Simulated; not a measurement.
## B_N in AlN (F-43m), charge −2

Wanted: the geometry of B_N at charge −2 in AlN (F-43m), and the states that it brings. We take a cell of 54 host atoms with 1 N taken out and 1 B put in.

Method: plane-wave PAW DFT, r2SCAN; relaxation and single points of a defect supercell at fixed charge in a uniform background.

### 1. The starting structure

The cell holds 54 atoms: 27 Al, 26 N and 1 B. Its edges and angles: a = 9.269 Å, b = 9.269 Å, c = 9.269 Å, α = 60.0°, β = 60.0°, γ = 60.0°. It derives from AlN (space group F-43m). Nearest the centre at fractional (0.417, 0.417, 0.417): B28 at 0.00 Å, Al29 at 1.89 Å, Al45 at 1.89 Å, Al33 at 1.89 Å, Al27 at 1.89 Å, N30 at 3.09 Å, N24 at 3.09 Å, N12 at 3.09 Å. The cell carries charge −2.

Coordinates:

```xyz
54
Lattice="0.0000 6.5542 6.5542 6.5542 0.0000 6.5542 6.5542 6.5542 0.0000" Properties=species:S:1:pos:R:3 pbc="T T T"
Al    0.0000    0.0000    0.0000
N     1.0924    1.0924    1.0924
Al    2.1847    2.1847    0.0000
N     3.2771    3.2771    1.0924
Al    4.3695    4.3695    0.0000
N     5.4618    5.4618    1.0924
Al    2.1847    0.0000    2.1847
N     3.2771    1.0924    3.2771
Al    4.3695    2.1847    2.1847
N     5.4618    3.2771    3.2771
Al    6.5542    4.3695    2.1847
N     7.6466    5.4618    3.2771
Al    4.3695    0.0000    4.3695
N     5.4618    1.0924    5.4618
Al    6.5542    2.1847    4.3695
N     7.6466    3.2771    5.4618
Al    8.7389    4.3695    4.3695
N     9.8313    5.4618    5.4618
Al    0.0000    2.1847    2.1847
N     1.0924    3.2771    3.2771
Al    2.1847    4.3695    2.1847
N     3.2771    5.4618    3.2771
Al    4.3695    6.5542    2.1847
N     5.4618    7.6466    3.2771
Al    2.1847    2.1847    4.3695
N     3.2771    3.2771    5.4618
Al    4.3695    4.3695    4.3695
B     5.4618    5.4618    5.4618
Al    6.5542    6.5542    4.3695
N     7.6466    7.6466    5.4618
Al    4.3695    2.1847    6.5542
N     5.4618    3.2771    7.6466
Al    6.5542    4.3695    6.5542
N     7.6466    5.4618    7.6466
Al    8.7389    6.5542    6.5542
N     9.8313    7.6466    7.6466
Al    0.0000    4.3695    4.3695
N     1.0924    5.4618    5.4618
Al    2.1847    6.5542    4.3695
N     3.2771    7.6466    5.4618
Al    4.3695    8.7389    4.3695
N     5.4618    9.8313    5.4618
Al    2.1847    4.3695    6.5542
N     3.2771    5.4618    7.6466
Al    4.3695    6.5542    6.5542
N     5.4618    7.6466    7.6466
Al    6.5542    8.7389    6.5542
N     7.6466    9.8313    7.6466
Al    4.3695    4.3695    8.7389
N     5.4618    5.4618    9.8313
Al    6.5542    6.5542    8.7389
N     7.6466    7.6466    9.8313
Al    8.7389    8.7389    8.7389
N     9.8313    9.8313    9.8313
```

Known beforehand: the electronic dielectric constant, 4.64, and the static one, 8.51, computed on the host (DFPT, PBEsol, on the r2SCAN cell), and a cell off the functional's own equilibrium shifts the ionic part.

The cell's shortest repeat is 9.3 Å.

### 2. Relaxation, r2SCAN

Random displacements of about 0.05 Å break the site symmetry at the start, so that the relaxation can reach a distorted minimum if there is one. Forces are taken at one point at (¼, ¼, ¼). The cell holds 2 electrons more than the neutral one, with a uniform background that keeps it neutral on the whole.

File qm2.relax/input.yaml:

```yaml
crystal:
  lattice:
    - [0.0, 6.55418986, 6.55418986]
    - [6.55418986, 0.0, 6.55418986]
    - [6.55418986, 6.55418986, 0.0]
  atoms:
    - { symbol: Al, position: [0.0, 0.0, 0.0] }
    - { symbol: "N", position: [0.08333333, 0.08333333, 0.08333333] }
    - { symbol: Al, position: [0.0, 0.0, 0.33333333] }
    - { symbol: "N", position: [0.08333333, 0.08333333, 0.41666667] }
    - { symbol: Al, position: [0.0, 0.0, 0.66666667] }
    - { symbol: "N", position: [0.08333333, 0.08333333, 0.75] }
    - { symbol: Al, position: [0.0, 0.33333333, 0.0] }
    - { symbol: "N", position: [0.08333333, 0.41666667, 0.08333333] }
    - { symbol: Al, position: [0.0, 0.33333333, 0.33333333] }
    - { symbol: "N", position: [0.08333333, 0.41666667, 0.41666667] }
    - { symbol: Al, position: [0.0, 0.33333333, 0.66666667] }
    - { symbol: "N", position: [0.08333333, 0.41666667, 0.75] }
    - { symbol: Al, position: [0.0, 0.66666667, 0.0] }
    - { symbol: "N", position: [0.08333333, 0.75, 0.08333333] }
    - { symbol: Al, position: [0.0, 0.66666667, 0.33333333] }
    - { symbol: "N", position: [0.08333333, 0.75, 0.41666667] }
    - { symbol: Al, position: [0.0, 0.66666667, 0.66666667] }
    - { symbol: "N", position: [0.08333333, 0.75, 0.75] }
    - { symbol: Al, position: [0.33333333, 0.0, 0.0] }
    - { symbol: "N", position: [0.41666667, 0.08333333, 0.08333333] }
    - { symbol: Al, position: [0.33333333, 0.0, 0.33333333] }
    - { symbol: "N", position: [0.41666667, 0.08333333, 0.41666667] }
    - { symbol: Al, position: [0.33333333, 0.0, 0.66666667] }
    - { symbol: "N", position: [0.41666667, 0.08333333, 0.75] }
    - { symbol: Al, position: [0.33333333, 0.33333333, 0.0] }
    - { symbol: "N", position: [0.41666667, 0.41666667, 0.08333333] }
    - { symbol: Al, position: [0.33333333, 0.33333333, 0.33333333] }
    - { symbol: B, position: [0.41666667, 0.41666667, 0.41666667] }
    - { symbol: Al, position: [0.33333333, 0.33333333, 0.66666667] }
    - { symbol: "N", position: [0.41666667, 0.41666667, 0.75] }
    - { symbol: Al, position: [0.33333333, 0.66666667, 0.0] }
    - { symbol: "N", position: [0.41666667, 0.75, 0.08333333] }
    - { symbol: Al, position: [0.33333333, 0.66666667, 0.33333333] }
    - { symbol: "N", position: [0.41666667, 0.75, 0.41666667] }
    - { symbol: Al, position: [0.33333333, 0.66666667, 0.66666667] }
    - { symbol: "N", position: [0.41666667, 0.75, 0.75] }
    - { symbol: Al, position: [0.66666667, 0.0, 0.0] }
    - { symbol: "N", position: [0.75, 0.08333333, 0.08333333] }
    - { symbol: Al, position: [0.66666667, 0.0, 0.33333333] }
    - { symbol: "N", position: [0.75, 0.08333333, 0.41666667] }
    - { symbol: Al, position: [0.66666667, 0.0, 0.66666667] }
    - { symbol: "N", position: [0.75, 0.08333333, 0.75] }
    - { symbol: Al, position: [0.66666667, 0.33333333, 0.0] }
    - { symbol: "N", position: [0.75, 0.41666667, 0.08333333] }
    - { symbol: Al, position: [0.66666667, 0.33333333, 0.33333333] }
    - { symbol: "N", position: [0.75, 0.41666667, 0.41666667] }
    - { symbol: Al, position: [0.66666667, 0.33333333, 0.66666667] }
    - { symbol: "N", position: [0.75, 0.41666667, 0.75] }
    - { symbol: Al, position: [0.66666667, 0.66666667, 0.0] }
    - { symbol: "N", position: [0.75, 0.75, 0.08333333] }
    - { symbol: Al, position: [0.66666667, 0.66666667, 0.33333333] }
    - { symbol: "N", position: [0.75, 0.75, 0.41666667] }
    - { symbol: Al, position: [0.66666667, 0.66666667, 0.66666667] }
    - { symbol: "N", position: [0.75, 0.75, 0.75] }
  host:
    repeats: [3, 3, 3]
    atoms:
      - { symbol: Al, position: [0.0, 0.0, 0.0] }
      - { symbol: "N", position: [0.25, 0.25, 0.25] }
total_charge: -2
basis:
  ecutwfc: 500
  xc_grid: 2
hamiltonian:
  xc: r2scan
  pseudopotentials: { kind: paw, paw: { folder: soft_1 } }
kpoints:
  mp_grid: { grid: [1, 1, 1], shift: [0.25, 0.25, 0.25] }
scf:
  occupations: { method: fixed }
  max_iter: 80
output:
  forces: true
  charged_corrections:
    epsilon: 4.64
    static_epsilon: 8.51
    defect_position: [0.416667, 0.416667, 0.416667]
relax:
  f_tol: 0.02
  max_steps: 80
  random_displacement: { amplitude: 0.05, seed: 5333 }
checkpoint:
  write: "../qm2.relax.run"
  compress: false
  write_wavefunctions: true
  write_every: 100000
```

Command:

```bash
dft run input.yaml --threads 4 --pin off --max-ram 7536MiB --backend cpu --events-out ev --progress --plain --runs-dir out
```

Numbers of over 12 decimals in the logs are rounded to 6 here.

The log of the run:

```text
[... repeated set-up lines and file paths are left out, and long positions are rounded to six places ...]
Engine: dft, aarch64-unknown-linux-gnu
Pseudopotentials: kind: paw
Pseudopotential: Al, paw, valence charge 3, recommended cutoff 500 eV (meta_gga), soft_1/Al.paw
Pseudopotential: N, paw, valence charge 5, recommended cutoff 500 eV (meta_gga), soft_1/N.paw
Pseudopotential: B, paw, valence charge 3, recommended cutoff 500 eV (meta_gga), soft_1/B.paw
Functional definition: r2SCAN
  parameter k0 = 0.174
  parameter k1 = 0.065
  parameter a1 = 4.9479
  exchange = r2scan_x(k0 = k0, k1 = k1, a1 = a1)
  correlation = r2scan_c
Crystal: 54 atoms, lattice volume = 563.102 Å³
Basis set: ecut = 500 eV, 14331 PW (Γ), exchange–correlation on 144×144×144 points (8 copies of the dense FFT grid, shifted against one another)
Bands: 162, of which v1, the nominal top of the filled ones, is band 108 counted from 1 (107 counted from 0)
Symmetry: 1 space group operations
k-points: 1
Non-local potential: Al, projectors of the file, l = 0: 2, l = 1: 2, l = 2: 1
Non-local potential: N, projectors of the file, l = 0: 2, l = 1: 2, l = 2: 1
Non-local potential: B, projectors of the file, l = 0: 2, l = 1: 2, l = 2: 1
PAW form: soft (Blöchl's): semilocal exchange-correlation on the pseudo side does not see the compensation charge
PAW frozen core: Al, regenerated for the run's functional (the file was generated under x = pbe(κ = 0.804, μ = 0.219515), c = pbe(β = 0.066725))
PAW frozen core: N, regenerated for the run's functional (the file was generated under x = pbe(κ = 0.804, μ = 0.219515), c = pbe(β = 0.066725))
PAW frozen core: B, regenerated for the run's functional (the file was generated under x = pbe(κ = 0.804, μ = 0.219515), c = pbe(β = 0.066725))
PAW one-centre angular grid: Al, 302 points (default); XC on 160 Gauss nodes
PAW one-centre angular grid: N, 302 points (default); XC on 160 Gauss nodes
PAW one-centre angular grid: B, 302 points (default); XC on 223 of its mesh's 2233 points in the sphere
Initial density: superposition of atomic densities (chi_scale 0.1, normalization cell, long waves kept (reshape's long-wave potential 0.26 eV rms))
Initial wavefunctions: pseudopotential atomic-orbital guess
Functional: x = r2scan, c = r2scan; τ floored in thin density (d = 2e-4 eV/Å³)
SCF iter   1: F=—  HF=-24838.978195 eV  |F-HF|=—  |Δ(HF+E_count)|=         —  Δρ=1.28e-1  dr2=1.31e2  dr2_τ=1.40e1  ethr=3.10e-3  ⟨swp⟩=5.0  Hψ=536  notcnv=0  defer=51
preconditioner: auto → Resta (q_TF=auto, 2.326 Å⁻¹)  ε∞=3.3  [insulator: Δε(μ)=5.844 eV  Ē_g=15.067 eV  n_scr=112 (ndim 8)  ℏωp=23.0 eV  f_vac=0.000  ε∞_Penn≈3.3]
SCF iter   2: F=—  HF=-24807.726467 eV  |F-HF|=—  |Δ(HF+E_count)|=    3.13e1  Δρ=4.76e-2  dr2=1.34e1  dr2_τ=2.18e0  ethr=3.10e-3  ⟨swp⟩=3.0  Hψ=289  notcnv=0  defer=51
SCF iter   3: F=—  HF=-24808.853909 eV  |F-HF|=—  |Δ(HF+E_count)|=    1.13e0  Δρ=2.14e-2  dr2=1.89e0  dr2_τ=1.37e-1  ethr=3.10e-3  ⟨swp⟩=2.0  Hψ=218  notcnv=0  defer=50
SCF iter   4: F=—  HF=-24809.049830 eV  |F-HF|=—  |Δ(HF+E_count)|=   1.96e-1  Δρ=4.77e-3  dr2=8.43e-2  dr2_τ=1.64e-2  ethr=8.76e-4  ⟨swp⟩=3.0  Hψ=269  notcnv=0  defer=51
SCF iter   5: F=—  HF=-24809.065872 eV  |F-HF|=—  |Δ(HF+E_count)|=   1.60e-2  Δρ=7.50e-4  dr2=2.36e-3  dr2_τ=2.20e-4  ethr=3.90e-5  ⟨swp⟩=2.0  Hψ=196  notcnv=0  defer=52
SCF iter   6: F=—  HF=-24809.066854 eV  |F-HF|=—  |Δ(HF+E_count)|=   9.82e-4  Δρ=3.31e-4  dr2=5.93e-4  dr2_τ=8.52e-5  ethr=1.09e-6  ⟨swp⟩=2.0  Hψ=247  notcnv=0  defer=52
SCF iter   7: F=—  HF=-24809.066774 eV  |F-HF|=—  |Δ(HF+E_count)|=   8.05e-5  Δρ=7.36e-5  dr2=2.84e-5  dr2_τ=3.85e-6  ethr=2.75e-7  ⟨swp⟩=2.0  Hψ=219  notcnv=0  defer=52
SCF iter   8: F=-24809.066778 eV  HF=-24809.066778 eV  |F-HF|=6.52e-8  |Δ(HF+E_count)|=   4.57e-6  Δρ=1.60e-5  dr2=1.30e-6  dr2_τ=1.61e-7  ethr=4.63e-9  ⟨swp⟩=4.0  Hψ=428  notcnv=0
SCF 1 converged in 8 iterations: F = -24809.066778 eV  dr2 = 1.30e-6
  greatest PAW one-centre occupation: 0.800 electrons in one spin orbital (limit 2), on the N atom at site 39 (counted from 0), in its partial waves of l = 0
relax step   1: F+E_penalty+E_count = -24809.06677836 eV  Δ(F+E_penalty+E_count) = +0.000e0 eV  max|allowed force component| = 2.350e0 eV/Å  Δτ_max = 0.0000 Å  (8 SCF iters, dr2 threshold 1.00e-5 eV, accepted)
[... the SCF cycles and remarks between the steps are left out from here to the last step ...]
relax step   2: F+E_penalty+E_count = -24810.59661867 eV  Δ(F+E_penalty+E_count) = -1.530e0 eV  max|allowed force component| = 1.182e0 eV/Å  Δτ_max = 0.0751 Å  (6 SCF iters, dr2 threshold 1.00e-4 eV, accepted)
relax step   3: F+E_penalty+E_count = -24811.09444849 eV  Δ(F+E_penalty+E_count) = -4.978e-1 eV  max|allowed force component| = 8.682e-2 eV/Å  Δτ_max = 0.0482 Å  (5 SCF iters, dr2 threshold 8.73e-5 eV, accepted)
relax step   4: F+E_penalty+E_count = -24811.07989872 eV  Δ(F+E_penalty+E_count) = +1.455e-2 eV  max|allowed force component| = 1.358e-1 eV/Å  Δτ_max = 0.0129 Å  (6 SCF iters, dr2 threshold 4.71e-7 eV, rejected (line search))
relax step   5: F+E_penalty+E_count = -24811.09673908 eV  Δ(F+E_penalty+E_count) = -2.291e-3 eV  max|allowed force component| = 4.005e-2 eV/Å  Δτ_max = 0.0063 Å  (6 SCF iters, accepted)
SCF iter   1: F=—  HF=-24811.098162 eV  |F-HF|=—  |Δ(HF+E_count)|=         —  Δρ=3.95e-4  dr2=1.44e-3  dr2_τ=2.06e-3  ethr=4.63e-6  ⟨swp⟩=4.0  Hψ=318  notcnv=0  defer=51
SCF iter   2: F=—  HF=-24811.097837 eV  |F-HF|=—  |Δ(HF+E_count)|=   3.26e-4  Δρ=2.18e-4  dr2=3.31e-4  dr2_τ=3.89e-6  ethr=6.67e-7  ⟨swp⟩=2.0  Hψ=173  notcnv=0  defer=50
SCF iter   3: F=—  HF=-24811.097764 eV  |F-HF|=—  |Δ(HF+E_count)|=   7.27e-5  Δρ=4.37e-5  dr2=7.19e-6  dr2_τ=1.01e-6  ethr=1.53e-7  ⟨swp⟩=2.0  Hψ=197  notcnv=0  defer=47
SCF iter   4: F=—  HF=-24811.097546 eV  |F-HF|=—  |Δ(HF+E_count)|=   2.18e-4  Δρ=1.59e-5  dr2=1.20e-6  dr2_τ=1.91e-7  ethr=3.33e-9  ⟨swp⟩=2.0  Hψ=218  notcnv=0  defer=47
SCF iter   5: F=—  HF=-24811.097546 eV  |F-HF|=—  |Δ(HF+E_count)|=   1.26e-7  Δρ=4.77e-6  dr2=1.10e-7  dr2_τ=1.84e-8  ethr=5.57e-10  ⟨swp⟩=2.0  Hψ=222  notcnv=0  defer=47
SCF iter   6: F=-24811.097546 eV  HF=-24811.097546 eV  |F-HF|=2.35e-9  |Δ(HF+E_count)|=   2.08e-8  Δρ=9.07e-7  dr2=3.55e-9  dr2_τ=2.65e-10  ethr=4.63e-11  ⟨swp⟩=4.0  Hψ=383  notcnv=0
SCF 6 converged in 6 iterations: F = -24811.097546 eV  dr2 = 3.55e-9
relax step   6: F+E_penalty+E_count = -24811.09754611 eV  Δ(F+E_penalty+E_count) = -8.070e-4 eV  max|allowed force component| = 1.072e-2 eV/Å  Δτ_max = 0.0079 Å  (6 SCF iters, accepted)
NSCF: frozen V_eff on 1 k-points
the band table was solved once a step of the walk had ended and its energy, with any forces and stress, was formed, with the checks that follow a solve (958 applications of the Hamiltonian). They found nothing against the state; [...]
iter 1 solved again at ethr=1.67e-12 eV; its pass at ethr=3.10e-3 eV (dr2=3.60e-9 eV) is discarded
SCF iter   1: F=—  HF=-24811.097546 eV  |F-HF|=—  |Δ(HF+E_count)|=         —  Δρ=9.07e-7  dr2=3.55e-9  dr2_τ=2.65e-10  ethr=1.67e-12  ⟨swp⟩=2.0  Hψ=559  notcnv=0
SCF iter   2: F=-24811.097546 eV  HF=-24811.097546 eV  |F-HF|=1.20e-9  |Δ(HF+E_count)|=   1.90e-9  Δρ=5.29e-7  dr2=1.17e-9  dr2_τ=4.45e-11  ethr=1.64e-12  ⟨swp⟩=2.0  Hψ=274  notcnv=0
SCF 7 converged in 2 iterations: F = -24811.097546 eV  dr2 = 1.17e-9
NSCF: frozen V_eff on 1 k-points
the band table was solved once a step of the walk had ended and its energy, with any forces and stress, was formed, with the checks that follow a solve (630 applications of the Hamiltonian). They found nothing against the state; [...]
SCF converged after 2 iterations
Free energy (F): -24811.097546 eV
Harris-Foulkes:  -24811.097546 eV  (|F-HF|=1.20e-9)
Internal energy: -24811.097546 eV  (E = F + TS)
E sigma→0 (E₀):  -24811.097546 eV
Fermi energy:    9.309948 eV
--- Per-component energies (eV) ---
  E_band       = 339.745672
  E_kinetic    = 4227.944745
  E_local      = -5553.767743  (includes V_loc(G=0)·N_el)
  E_nonlocal   = 1157.822738
  E_hartree    = 2081.034811
  E_xc         = -2594.707591
  E_vxc        = -3170.570315  (∫ρ·V_xc dr)
  E_paw        = -16289.621814  (= ΣΔE_a)
  E_vpaw       = -651.611362  (= ΣTr[D̂ρ^β])
  E_aug_tail   = -0.000161  (compensation charges beyond the density's cutoff)
  E_vtau       = 167.858180  (kinetic-family band-sum trace: ∫τ·v_τ [+ j·A + Jᵃ·Aᵃ] dr)
  E_ewald      = -7837.392484
  E_core_change = -2.410046  (= ΣΔE_core)
  E_smearing   = -0.000000  (= −TS)
  E_closure    = 0.000000  (closes the sum)
  E_deformation_potential = -34.489174  (in the stress; not in F)
  Σ components = -24811.097546   (vs F -24811.097546, Δ=0.00e0)
--- Forces (eV/Å), atoms counted from 1 ---
  atom   1  Al     0.00214578     0.00002373    -0.00086894
  atom   2  N     -0.00243769     0.00191549    -0.00491943
  [... 9 atoms left out ...]
  atom  12  N     -0.00431161    -0.00340509    -0.00330833
  [... 3 atoms left out ...]
  atom  16  N     -0.00338425    -0.00337187    -0.00888992
  [... 10 atoms left out ...]
  atom  27  Al     0.00665024     0.00769314     0.00582372
  atom  28  B      0.01058003     0.00665537     0.00755297
  atom  29  Al    -0.00238861    -0.00250613    -0.00045359
  atom  30  N      0.00248575     0.00721534    -0.00127484
  [... 2 atoms left out ...]
  atom  33  Al     0.00236898     0.00295731     0.00076522
  atom  34  N      0.00049559    -0.00147188    -0.00039323
  [... 10 atoms left out ...]
  atom  45  Al    -0.00308140    -0.00356521    -0.00055494
  atom  46  N     -0.00370340     0.00740858     0.00300253
  [... 8 atoms left out ...]
  max |Σ_I F_I| component: 7.20e-3 eV/Å
--- Charged-cell corrections in eV (Makov–Payne, q = -2.000 e, ε = 8.510) ---
  F (periodic)     = -24811.097546  (uncorrected; the corrections below are reported, never added to it)
  E_corr1          = +1.183667  (monopole, q²α_M/2εL)
  F Makov-Payne    = -24809.913879  (F + E_corr1; no measured alignment; for a localised charge, not one spread in a band: unchecked)
  no potential alignment in this run, which stands beside a crystal: run the host's input off dft write-host-input, and read the two finished runs by dft place-levels (neither reads a slab, a wire or a sheet, whose cell leaves a vacuum)
--- Band table (eV) ---
  k-point 0: bands = ["-9.0224", "-8.2832", "-7.8892", "-7.8890", [... 154 left out ...] "18.0124", "18.3587", "18.6791", "18.6797"]
--- Relaxed structure (6 steps of the walk, 5 accepted, 0 SCFs on fresh bases) ---
  F+E_penalty+E_count = -24811.09754611 eV   max|allowed force component| = 1.072e-2 eV/Å
  atoms:
    - { symbol: Al, position: [-0.000657, 0.000430, -0.000199] }
    - { symbol: N, position: [0.082806, 0.083885, 0.083268] }
    [... 9 atoms left out ...]
    - { symbol: N, position: [0.076843, 0.416543, 0.756515] }
    [... 3 atoms left out ...]
    - { symbol: N, position: [0.076921, 0.757044, 0.415915] }
    [... 10 atoms left out ...]
    - { symbol: Al, position: [0.332105, 0.333161, 0.332570] }
    - { symbol: B, position: [0.416308, 0.417169, 0.416778] }
    - { symbol: Al, position: [0.331454, 0.332508, 0.668530] }
    - { symbol: N, position: [0.415418, 0.416536, 0.756283] }
    [... 2 atoms left out ...]
    - { symbol: Al, position: [0.331503, 0.668941, 0.331964] }
    - { symbol: N, position: [0.415469, 0.756837, 0.415919] }
    [... 10 atoms left out ...]
    - { symbol: Al, position: [0.668044, 0.332492, 0.331945] }
    - { symbol: N, position: [0.755813, 0.416530, 0.415879] }
    [... 8 atoms left out ...]
```

Wall time 55 s (4 threads of Arm Neoverse V1, shared host); peak memory 1.2 GiB; 3.4 min of CPU time.

The steps of the relaxation:

| step | energy less that of the first step (eV) | largest force component (eV/Å) |
| --- | --- | --- |
| 1 | 0.0000 | 2.3504 |
| 2 | -1.5298 | 1.1817 |
| 3 | -2.0277 | 0.0868 |
| 4 | -2.0131 | 0.1358 |
| 5 | -2.0300 | 0.0400 |
| 6 | -2.0308 | 0.0107 |

Relaxation step 4 was tried and not accepted.

The atoms that moved most (Å, from the sites as typed, ahead of the random displacement, the mean shift of all atoms taken out):

| atom | dx | dy | dz | length |
| --- | --- | --- | --- | --- |
| N24 | 0.008 | 0.043 | -0.040 | 0.059 |
| N40 | -0.040 | 0.043 | 0.008 | 0.059 |
| N12 | 0.043 | 0.008 | -0.040 | 0.059 |
| N44 | -0.040 | 0.008 | 0.042 | 0.058 |
| N30 | 0.041 | 0.041 | -0.005 | 0.058 |
| N16 | 0.042 | -0.039 | 0.008 | 0.058 |
| N46 | -0.005 | 0.041 | 0.041 | 0.058 |
| N32 | 0.008 | -0.039 | 0.042 | 0.058 |

The largest force component ends at 0.0107 eV/Å, within the tolerance of 0.02 eV/Å. The energy fell by 2.03 eV, counted from the randomly displaced start.

Neighbours of B28 at the end:

| atom | distance (Å) |
| --- | --- |
| Al45 | 1.905 |
| Al29 | 1.905 |
| Al33 | 1.905 |
| Al27 | 1.910 |
| N46 | 3.140 |
| N30 | 3.140 |
| N34 | 3.141 |
| N24 | 3.147 |
| N40 | 3.147 |
| N44 | 3.148 |
| N12 | 3.148 |
| N32 | 3.148 |
| N16 | 3.148 |
| N22 | 3.149 |
| N26 | 3.150 |
| N10 | 3.150 |

(Continued in part 2 of 2.)

[Logs are printed without paths, hosts, clocks, repeated set-up lines and the standing remarks that a program may print on its own settings, such as how far it seeks lower states.]

[Hosts, paths, dates, database ids (printed as entryN), source tags and the programs' standing remarks are cut or masked in the printed files.]

[A defect's name tells the site on which it was built; relaxed atoms can leave that site.]

[For some hosts the program warned that the k-mesh of the response run may be too coarse for force constants and the static dielectric constant; such warnings are not shown here.]
